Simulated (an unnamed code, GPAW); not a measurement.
**Accuracy in the optics of SrH2S2 (model structure)**

How far do the settings move the optical read-outs of SrH2S2 (model structure)? The structure is a model built here, which may or may not match a known phase. It was built so: All Ca replaced by Sr and O replaced by S in the P-3m1 structure of CaH2O2. The cell is first relaxed with the unnamed code.

Calculated with GPAW 26.7.0; DFT, LDA, plane-wave PAW (GPAW data sets), scalar-relativistic, RPA, optical limit.

### 1. Set-up

The structure is trigonal, space group P-3m1 (No. 164). Conventional cell: a = 4.436 Å, b = 4.436 Å, c = 6.070 Å, α = 90.00°, β = 90.00°, γ = 120.00°. Sr has 6 S at 2.93 Å nearest. Nearest to S lie 1 H at 1.18 Å and 3 Sr at 2.93 Å. Nearest to H lie 1 S at 1.18 Å. All Ca replaced by Sr and O replaced by S in the P-3m1 structure of CaH2O2. Farther neighbours and most contacts between anions are not listed.

### 2. Relaxation

The structure was built or cut out here, so it is relaxed before any spectrum is computed.

This step: DFT, LDA, plane-wave PAW, default files, scalar-relativistic, relaxation (unnamed code).

input.yaml reads:

```yaml
crystal:
  lattice:
    - [4.4358100021, 0.0, 0.0]
    - [-2.2179050011, 3.8415241482, 0.0]
    - [0.0, 0.0, 6.06973054]
  atoms:
    - { symbol: Sr, position: [0.0, 0.0, 0.0] }
    - { symbol: S, position: [0.6666666667, 0.3333333333, 0.2341] }
    - { symbol: S, position: [0.3333333333, 0.6666666667, 0.7659] }
    - { symbol: H, position: [0.6666666667, 0.3333333333, 0.4285] }
    - { symbol: H, position: [0.3333333333, 0.6666666667, 0.5715] }
kpoints:
  mp_grid: { grid: [6, 6, 4] }
scf:
  occupations: { method: fermi_dirac, width: 0.05 }
hamiltonian:
  xc: lda
output:
  forces: true
  stress: true
relax:
  f_tol: 0.02
  max_steps: 50
  cell: {}
```

On the command line:

```sh
$ dft run input.yaml --threads 1 --pin off --max-ram 4096MiB --backend cpu --events-out ev --progress --plain --runs-dir out
```

Numbers of over 12 decimals in the logs are rounded to 6 here.

Output:

```text
Engine: dft, aarch64-unknown-linux-gnu
Pseudopotentials: kind: paw
Pseudopotential: Sr, paw, valence charge 10, recommended cutoff 420 eV (normal), Sr.paw
Pseudopotential: S, paw, valence charge 6, recommended cutoff 420 eV (normal), S.paw
Pseudopotential: H, paw, valence charge 1, recommended cutoff 420 eV (normal), H.paw
Functional definition: SPW92
  exchange = slater_x
  correlation = pw_c
[...]
cell:  # Å, volume = 99.6985 Å³
    - [4.521560, 2.942532874174486e-11, 0]
    - [-2.260780, 3.915786, 0]
    - [0, 0, 5.630943]
  atoms:
    - { symbol: Sr, position: [0, 0, 0] }
    - { symbol: S, position: [0.666667, 0.333333, 0.240158] }
    - { symbol: S, position: [0.333333, 0.666667, 0.759842] }
    - { symbol: H, position: [0.666667, 0.333333, 0.481692] }
    - { symbol: H, position: [0.333333, 0.666667, 0.518308] }
[key lines of the parts left out:]
SCF converged after 6 iterations
Free energy (F): -5219.233826 eV
Fermi energy:    4.418630 eV
P = ⅓ Tr σ = -0.0061 GPa (-0.061 kbar)
```

It took 20 s on 1 thread of Arm Neoverse V2, shared host; peak memory 0.34 GiB.

Step by step:

| step | energy less that of the first step (eV) | largest force component (eV/Å) | pressure (GPa) | volume (Å³) |
| --- | --- | --- | --- | --- |
| 1 | 0.0000 | 6.9005 | 8.48 | 103.43 |
| 2 | -0.8349 | 2.8395 | 3.48 | 102.83 |
| 3 | -1.0440 | 0.8612 | 0.71 | 104.75 |
| 4 | -1.0812 | 0.2493 | 0.10 | 102.27 |
| 5 | -1.0920 | 0.0398 | 0.18 | 100.45 |
| 6 | -1.0922 | 0.0398 | 0.16 | 100.48 |
| 7 | -1.0938 | 0.0255 | 0.06 | 100.28 |
| 8 | -1.0949 | 0.0045 | 0.00 | 99.93 |
| 9 | -1.0951 | 0.0043 | 0.01 | 99.70 |
| 10* | -1.0949 | 0.0047 | -0.01 | 99.70 |

Relaxation steps marked * repeat the geometry before them on a plane-wave basis chosen anew for their cell, so energy and pressure can jump there.

The run keeps the 12 symmetry operations that it works with, so distortions that break them were not tested.

| conventional cell, symmetrised | before | after | change |
| --- | --- | --- | --- |
| a (Å) | 4.436 | 4.522 | +1.9 % |
| b (Å) | 4.436 | 4.522 | +1.9 % |
| c (Å) | 6.070 | 5.631 | -7.2 % |
| volume (Å³/atom) | 20.69 | 19.94 | -3.6 % |

The atoms that moved most (Å, as changes of fractional coordinates times the final cell):

| atom | dx | dy | dz | length |
| --- | --- | --- | --- | --- |
| H4 | 0.000 | 0.000 | 0.300 | 0.300 |
| H5 | 0.000 | 0.000 | -0.300 | 0.300 |
| S3 | 0.000 | 0.000 | -0.034 | 0.034 |
| S2 | 0.000 | 0.000 | 0.034 | 0.034 |

Final coordinates:

```
Sr S H
1.0
     4.52156    0.00000    0.00000
    -2.26078    3.91579    0.00000
     0.00000    0.00000    5.63094
Sr S H
1 2 2
Direct
  0.00000 0.00000 0.00000
  0.66667 0.33333 0.24016
  0.33333 0.66667 0.75984
  0.66667 0.33333 0.48169
  0.33333 0.66667 0.51831
```

The relaxation ends with a largest force component of 0.0047 eV/Å and a pressure of -0.01 GPa.

### 3. Ground state

The self-consistent density comes first; it also tells whether there is a gap, which decides the occupations and the need for a Drude term.

This step: DFT, LDA, plane-wave PAW (GPAW data sets), scalar-relativistic, ground state (GPAW 26.7.0).

gs.py reads:

```python
from ase import Atoms
from ase.dft.bandgap import bandgap
from gpaw import GPAW, PW, FermiDirac

atoms = Atoms(['Sr', 'S', 'S', 'H', 'H'],
              cell=[[4.521560322914, 0.000000000029, 0.000000000000],
                    [-2.260780161482, 3.915786104373, 0.000000000000],
                    [0.000000000000, 0.000000000000, 5.630942831600]],
              scaled_positions=[[1.000000000000, 1.000000000000, 0.000000000000],
                                [0.666666666667, 0.333333333333, 0.240158317300],
                                [0.333333333333, 0.666666666667, 0.759841682700],
                                [0.666666666667, 0.333333333333, 0.481692329500],
                                [0.333333333333, 0.666666666667, 0.518307670500]],
              pbc=[True, True, True])
atoms.calc = GPAW(mode=PW(450), xc='LDA', kpts={'size': (6, 6, 4), 'gamma': True},
                  occupations=FermiDirac(0.05), maxiter=150, txt='gs.txt')
print('energy (eV)', atoms.get_potential_energy())
print('Fermi level (eV)', atoms.calc.get_fermi_level())
print('valence electrons', atoms.calc.get_number_of_electrons())
print('gap (eV)', bandgap(atoms.calc, output=None)[0])
print('direct gap (eV)', bandgap(atoms.calc, direct=True, output=None)[0])
atoms.calc.write('gs.gpw')
```

On the command line:

```sh
$ OMP_NUM_THREADS=1 python gs.py
```

Output:

```text
__  _  _
 | _ |_)|_||  |
 |__||  | ||/\| - 26.7.0

Versions:
  Python: 3.12.14
  ASE:    3.29.0
  Numpy:  2.5.5
  Scipy:  1.18.1
  Libxc:  7.0.0

Input parameters:
  mode=PW(ecut=450.000000),
  kpts=MonkhorstPack(size=(6, 6, 4), gamma=True),
  maxiter=150,
  occupations=Occupations(name='fermi-dirac', width=0.05, fixmagmom=False),
  xc=XC(name='LDA')

Diagonalizing LCAO Hamiltonian
Converting LCAO to pw mode

        S
[...]
|         13 |         5.380 |     0.000 |
|         14 |         6.543 |     0.000 |

Gap: 2.977 eV
Transition (v -> c):
  (s=0, k=0, n=11, [0.00, 0.00, 0.00]) -> (s=0, k=21, n=12, [0.50, 0.50, 0.00])
Direct/indirect transitions are different
Direct gap: 3.493 eV
Transition at: (s=0, k=0, n=11, [0.00, 0.00, 0.00])

--- standard output ---
energy (eV) -22.841919
Fermi level (eV) 3.085492
valence electrons 24.0
gap (eV) 2.977244
direct gap (eV) 3.492969
[key lines of the parts left out:]
Converged in 9 steps
Free energy:     -22.841919
dipole moment: (-8.845072, -15.320113, -22.030489)  # |e|*Ang
```

Read-outs, printed or worked out from the files:

```
energy                 : -22.84 eV
Fermi energy           : 3.085 eV
gap on the k-mesh      : 2.977 eV
direct gap on the mesh : 3.493 eV
electrons              : 24
```

There is a gap, 2.98 eV on this mesh (points off the mesh can give less), so no carriers' term is needed.

### 4. Bands for the response

At the fixed density, many empty bands are solved on the mesh of the response, since the spectrum sums over them.

This step: DFT, LDA, plane-wave PAW (GPAW data sets), scalar-relativistic, bands at fixed density (GPAW 26.7.0).

nscf.py reads:

```python
from ase.dft.bandgap import bandgap
from gpaw import GPAW, FermiDirac

calc = GPAW('gs.gpw').fixed_density(kpts={'size': (12, 12, 6), 'gamma': True}, nbands=52, convergence={'bands': 46},
                                    occupations=FermiDirac(0.001), txt='nscf.txt')
print('gap (eV)', bandgap(calc, output=None)[0])
print('direct gap (eV)', bandgap(calc, direct=True, output=None)[0])
print('top band over the Fermi level (eV)', min(calc.get_eigenvalues(kpt=k)[45] for k in range(len(calc.get_ibz_k_points()))) - calc.get_fermi_level())
calc.write('full.gpw', mode='all')
```

On the command line:

```sh
$ OMP_NUM_THREADS=1 python nscf.py
```

Output:

```text
Diagonalizing LCAO Hamiltonian
Converting LCAO to pw mode
convergence criteria:
- Maximum integral of absolute [eigenst]ate change: 4e-08 eV^2 / valence electron
maximum number of iterations: 150

SCF iterations
|iter     |      energy | eigst |  dens |
|iter:   1||             | +3.56 |       |
|iter:   2||             | +2.22 |       |
|iter:   3||             | +1.22 |       |
[...]
|iter:  12||             | -6.66 |       |
|iter:  13||             | -7.25 |       |
|iter:  14||             | -7.64c|       |
SCF steps: 14
  __  _  _
 | _ |_)|_||  |
 |__||  | ||/\| - 26.7.0

Versions:
  Python: 3.12.14
  ASE:    3.29.0
  Numpy:  2.5.5
  Scipy:  1.18.1
  Libxc:  7.0.0

Input parameters:
  mode=PW(ecut=450.000000),
  convergence={'bands': 46},
  gpts=array([24, 24, 28]),
  kpts=MonkhorstPack(size=(12, 12, 6), gamma=True),
  maxiter=150,
  nbands=52,
  occupations=Occupations(name='fermi-dirac', width=0.001, fixmagmom=False),
  parallel={},
  xc=XC(name='LDA')

--- standard output ---
gap (eV) 2.977244
direct gap (eV) 3.492969
top band over the Fermi level (eV) 21.326279
```

### 5. Dielectric function, RPA

Transitions between filled and empty bands, summed over the zone, give the optical response, so mesh, band count and broadening shape it.

The induced potential is part of this response.

This step: DFT, LDA, plane-wave PAW (GPAW data sets), scalar-relativistic, RPA, optical limit (GPAW 26.7.0).

df.py reads:

```python
from gpaw.response.df import DielectricFunction

df = DielectricFunction('full.gpw', frequencies={'type': 'nonlinear', 'domega0': 0.03, 'omega2': 8},
                        ecut=30,
                        eta=0.2,
                        nbands=46,
                        txt='df.txt')
for direction in ['x', 'z']:
    df.get_dielectric_function(xc='RPA', direction=direction, filename=f'df_{direction}.csv')
```

On the command line:

```sh
$ OMP_NUM_THREADS=1 python df.py
```

Output:

```text
Using integrator: PointIntegrator
NonLinearFrequencyDescriptor(from 0.000 to 58.017 eV, 484 points)
Nonperiodic BCs:  [False False False]
Using integrator: PointIntegrator
NonLinearFrequencyDescriptor(from 0.000 to 58.017 eV, 484 points)
Nonperiodic BCs:  [False False False]

Calculating chi0 body with:
    Ground state adapter containing:
    Number of spins: 1
    Number of kpoints: 864
    Number of irreducible kpoints: 100
    Number of completely occupied states: 12
    Number of partially occupied states: 12

    Linear response parametrization:
    q_c: [0.0, 0.0, 0.0]
[...]
Calculating chi0 optical extensions with:
    Ground state adapter containing:
    Number of spins: 1
    Number of kpoints: 864
    Number of irreducible kpoints: 100
    Number of completely occupied states: 12
    Number of partially occupied states: 12

    Linear response parametrization:
    Number of frequency points: 484
    Planewave cutoff: 30.0
    Number of bands: 46
    Number of planewaves: 41
    Broadening (eta): 0.2
Integrating chi0 head and wings.

Symmetries of q_c:
    Direct symmetries (Uq -> q): 12
    Indirect symmetries (TUq -> q): 0
In total 12 allowed symmetries.

100 groups of equivalent kpoints. 88.425926% reduction.

Integral kind: spectral function wings
```

This step gave:

| Item | Value |
| --- | --- |
| electronic dielectric constant ε∞, mean over x, y and z (by symmetry where fewer were run) | 3.525 |
| main peak of Im epsilon, first axis | 4.934 eV |

The Im ε has structure finer than the step of the table below, so its rows give means over 1 eV, whole bins alone (the curve runs from 0 to 21.2 eV). Peaks (eV: height): E ∥ x 4.9: 4.02, 8.9: 3.23; E ∥ z 9.2: 4.41.

Values under the direct gap are tails of Lorentzian lines. Im ε against photon energy; means over each step:

| photon energy (eV) | E ∥ x | E ∥ z |
| --- | --- | --- |
| 1 | 0.0296 | 0.0174 |
| 2 | 0.0796 | 0.0419 |
| 3 | 0.292 | 0.0982 |
| 4 | 1.96 | 0.461 |
| 5 | 3.73 | 1.85 |
| 6 | 3.39 | 2.98 |
| 7 | 2.69 | 3.06 |
| 8 | 2.72 | 3.51 |
| 9 | 3.07 | 4.05 |
| 10 | 2.10 | 3.20 |
| 11 | 1.47 | 2.10 |
| 12 | 1.21 | 1.54 |
| 13 | 1.09 | 1.39 |
| 14 | 1.07 | 0.954 |
| 15 | 1.10 | 0.791 |
| 16 | 0.949 | 0.804 |
| 17 | 0.703 | 0.648 |
| 18 | 0.646 | 0.607 |
| 19 | 0.626 | 0.569 |
| 20 | 0.514 | 0.487 |

### 6. Tetrahedron sum

Another way to do the sum over the zone.

Changes to df.py since step 5:

```diff
@@ -6,4 +6,5 @@
                         nbands=46,
+                        integrationmode='tetrahedron integration',
                         txt='df.txt')
-for direction in ['x', 'z']:
+for direction in ['x']:
     df.get_dielectric_function(xc='RPA', direction=direction, filename=f'df_{direction}.csv')
```

On the command line:

```sh
$ OMP_NUM_THREADS=1 python df.py
```

Output:

```text
Using integrator: TetrahedronIntegrator
NonLinearFrequencyDescriptor(from 0.000 to 58.017 eV, 484 points)
Nonperiodic BCs:  [False False False]
Using integrator: TetrahedronIntegrator
NonLinearFrequencyDescriptor(from 0.000 to 58.017 eV, 484 points)
Nonperiodic BCs:  [False False False]

Calculating chi0 body with:
    Ground state adapter containing:
    Number of spins: 1
    Number of kpoints: 864
    Number of irreducible kpoints: 100
    Number of completely occupied states: 12
    Number of partially occupied states: 12

    Linear response parametrization:
[...]
100 groups of equivalent kpoints. 88.425926% reduction.

Calculating chi0 optical extensions with:
    Ground state adapter containing:
    Number of spins: 1
    Number of kpoints: 864
    Number of irreducible kpoints: 100
    Number of completely occupied states: 12
    Number of partially occupied states: 12

    Linear response parametrization:
    Number of frequency points: 484
    Planewave cutoff: 30.0
    Number of bands: 46
    Number of planewaves: 41
    Broadening (eta): 0.2
Integrating chi0 head and wings.

Symmetries of q_c:
    Direct symmetries (Uq -> q): 12
    Indirect symmetries (TUq -> q): 0
In total 12 allowed symmetries.

100 groups of equivalent kpoints. 88.425926% reduction.
```

Numbers from this step:

- electronic dielectric constant ε∞ along x: 3.617
- main peak of Im epsilon, first axis: 4.974 eV

The tetrahedron sum gives smoother curves; where it departs from the point sum, at least one of the two isn't converged on this mesh.

The runs together. Im ε against photon energy; read off at these points:

| photon energy (eV) | base run | tetrahedron sum |
| --- | --- | --- |
| 0.00 | 0 | 0 |
| 0.50 | 0.0136 | 0.0131 |
| 1.00 | 0.0290 | 0.0278 |
| 1.50 | 0.0484 | 0.0461 |
| 2.00 | 0.0764 | 0.0721 |
| 2.50 | 0.124 | 0.115 |
| 3.00 | 0.234 | 0.204 |
| 3.50 | 0.739 | 0.540 |
| 4.00 | 1.96 | 1.68 |
| 4.50 | 3.01 | 3.09 |
| 4.93 | 4.02 | 4.20 |
| 5.00 | 3.98 | 4.21 |
| 5.50 | 3.75 | 3.91 |
| 6.00 | 3.50 | 3.47 |
| 6.50 | 2.67 | 2.72 |
| 7.00 | 2.69 | 2.67 |
| 7.27 | 2.88 | 2.82 |
| 7.50 | 2.71 | 2.69 |
| 8.00 | 2.63 | 2.64 |
| 8.50 | 3.03 | 3.14 |
| 8.89 | 3.23 | 3.24 |
| 9.00 | 3.19 | 3.20 |
| 9.50 | 2.67 | 2.70 |
| 10.00 | 2.06 | 2.04 |
| 10.50 | 1.73 | 1.74 |
| 11.00 | 1.51 | 1.53 |
| 11.50 | 1.23 | 1.25 |
| 12.00 | 1.24 | 1.24 |
| 12.50 | 1.17 | 1.13 |
| 13.00 | 1.09 | 1.05 |
| 13.50 | 1.01 | 1.02 |
| 14.00 | 1.05 | 1.07 |
| 14.50 | 1.14 | 1.14 |
| 15.00 | 1.11 | 1.09 |
| 15.50 | 1.04 | 1.07 |
| 16.00 | 0.950 | 0.963 |
| 16.50 | 0.817 | 0.825 |
| 17.00 | 0.675 | 0.668 |
| 17.50 | 0.660 | 0.647 |
| 18.00 | 0.639 | 0.639 |
| 18.50 | 0.661 | 0.643 |
| 19.00 | 0.631 | 0.640 |
| 19.50 | 0.548 | 0.564 |
| 20.00 | 0.498 | 0.520 |
| 20.50 | 0.526 | 0.531 |
| 21.00 | 0.512 | 0.518 |

ε∞ along x goes from 3.63 to 3.62 and the main peak goes from 4.93 to 4.97 eV.

### 7. A changed input

In this try the input is made faulty on purpose, to show what that does.

Changes to df.py since step 6:

```diff
@@ -5,4 +5,3 @@
                         eta=0.2,
-                        nbands=46,
-                        integrationmode='tetrahedron integration',
+                        nbands=13,
                         txt='df.txt')
```

On the command line:

```sh
$ OMP_NUM_THREADS=1 python df.py
```

Output:

```text
Using integrator: PointIntegrator
NonLinearFrequencyDescriptor(from 0.000 to 38.575 eV, 430 points)
Nonperiodic BCs:  [False False False]
Using integrator: PointIntegrator
NonLinearFrequencyDescriptor(from 0.000 to 38.575 eV, 430 points)
Nonperiodic BCs:  [False False False]

Calculating chi0 body with:
    Ground state adapter containing:
    Number of spins: 1
    Number of kpoints: 864
    Number of irreducible kpoints: 100
    Number of completely occupied states: 12
    Number of partially occupied states: 12

    Linear response parametrization:
    q_c: [0.0, 0.0, 0.0]
    Number of frequency points: 430
    Planewave cutoff: 30.0
    Number of bands: 13
    Number of planewaves: 41
    Broadening (eta): 0.2

Integrating chi0 body.

Symmetries of q_c:
    Direct symmetries (Uq -> q): 12
    Indirect symmetries (TUq -> q): 0
In total 12 allowed symmetries.

100 groups of equivalent kpoints. 88.425926% reduction.

Integral kind: spectral function

Calculating chi0 optical extensions with:
    Ground state adapter containing:
    Number of spins: 1
    Number of kpoints: 864
    Number of irreducible kpoints: 100
    Number of completely occupied states: 12
    Number of partially occupied states: 12

    Linear response parametrization:
    Number of frequency points: 430
    Planewave cutoff: 30.0
    Number of bands: 13
    Number of planewaves: 41
    Broadening (eta): 0.2
Integrating chi0 head and wings.

Symmetries of q_c:
    Direct symmetries (Uq -> q): 12
    Indirect symmetries (TUq -> q): 0
In total 12 allowed symmetries.

100 groups of equivalent kpoints. 88.425926% reduction.

Integral kind: spectral function wings
```

The run finished. A setting was moved off its sound value on purpose, so it serves as a test and not as the result.

The fault put into the input: too few bands in the response.

The cure is to go back to the base run's input.

ε∞ along x goes from 3.63 to 1.67 and the main peak stays at 4.93 eV.

The runs together. The Im ε by photon energy; read off at these points:

| photon energy (eV) | sound run | this run |
| --- | --- | --- |
| 0.00 | 0 | 0 |
| 0.50 | 0.0136 | 0.00628 |
| 1.00 | 0.0290 | 0.0136 |
| 1.50 | 0.0484 | 0.0233 |
| 2.00 | 0.0764 | 0.0386 |
| 2.50 | 0.124 | 0.0671 |
| 3.00 | 0.234 | 0.140 |
| 3.50 | 0.739 | 0.518 |
| 4.00 | 1.96 | 1.30 |
| 4.50 | 3.01 | 2.16 |
| 4.93 | 4.02 | 2.85 |
| 5.00 | 3.98 | 2.78 |
| 5.50 | 3.75 | 1.29 |
| 6.00 | 3.50 | 0.539 |
| 6.50 | 2.67 | 0.197 |
| 7.00 | 2.69 | 0.117 |
| 7.27 | 2.88 | 0.114 |
| 7.50 | 2.71 | 0.118 |
| 8.00 | 2.63 | 0.132 |
| 8.50 | 3.03 | 0.113 |
| 8.89 | 3.23 | 0.0679 |
| 9.00 | 3.19 | 0.0525 |
| 9.50 | 2.67 | 0.0226 |
| 10.00 | 2.06 | 0.0146 |
| 10.50 | 1.73 | 0.0110 |
| 11.00 | 1.51 | 0.00888 |
| 11.50 | 1.23 | 0.00746 |
| 12.00 | 1.24 | 0.00650 |
| 12.50 | 1.17 | 0.00588 |
| 13.00 | 1.09 | 0.00561 |
| 13.50 | 1.01 | 0.00588 |
| 14.00 | 1.05 | 0.00777 |
| 14.50 | 1.14 | 0.0210 |
| 15.00 | 1.11 | 0.0430 |
| 15.50 | 1.04 | 0.0492 |
| 16.00 | 0.950 | 0.0249 |
| 16.50 | 0.817 | 0.0112 |
| 17.00 | 0.675 | 0.00795 |
| 17.50 | 0.660 | 0.00944 |
| 18.00 | 0.639 | 0.0164 |
| 18.50 | 0.661 | 0.0531 |
| 19.00 | 0.631 | 0.139 |
| 19.50 | 0.548 | 0.215 |
| 20.00 | 0.498 | 0.249 |
| 20.50 | 0.526 | 0.0859 |
| 21.00 | 0.512 | 0.0220 |

(Continued in part 2 of 2.)

[Machine, clock and banner lines and Python warnings are left out of the logs.]

[Logs are printed without paths, hosts, clocks, repeated set-up lines and the standing remarks that a program may print on its own settings, such as how far it seeks lower states.]

[Hosts, paths, dates, database ids (printed as entryN), source tags and the programs' standing remarks are cut or masked in the printed files.]
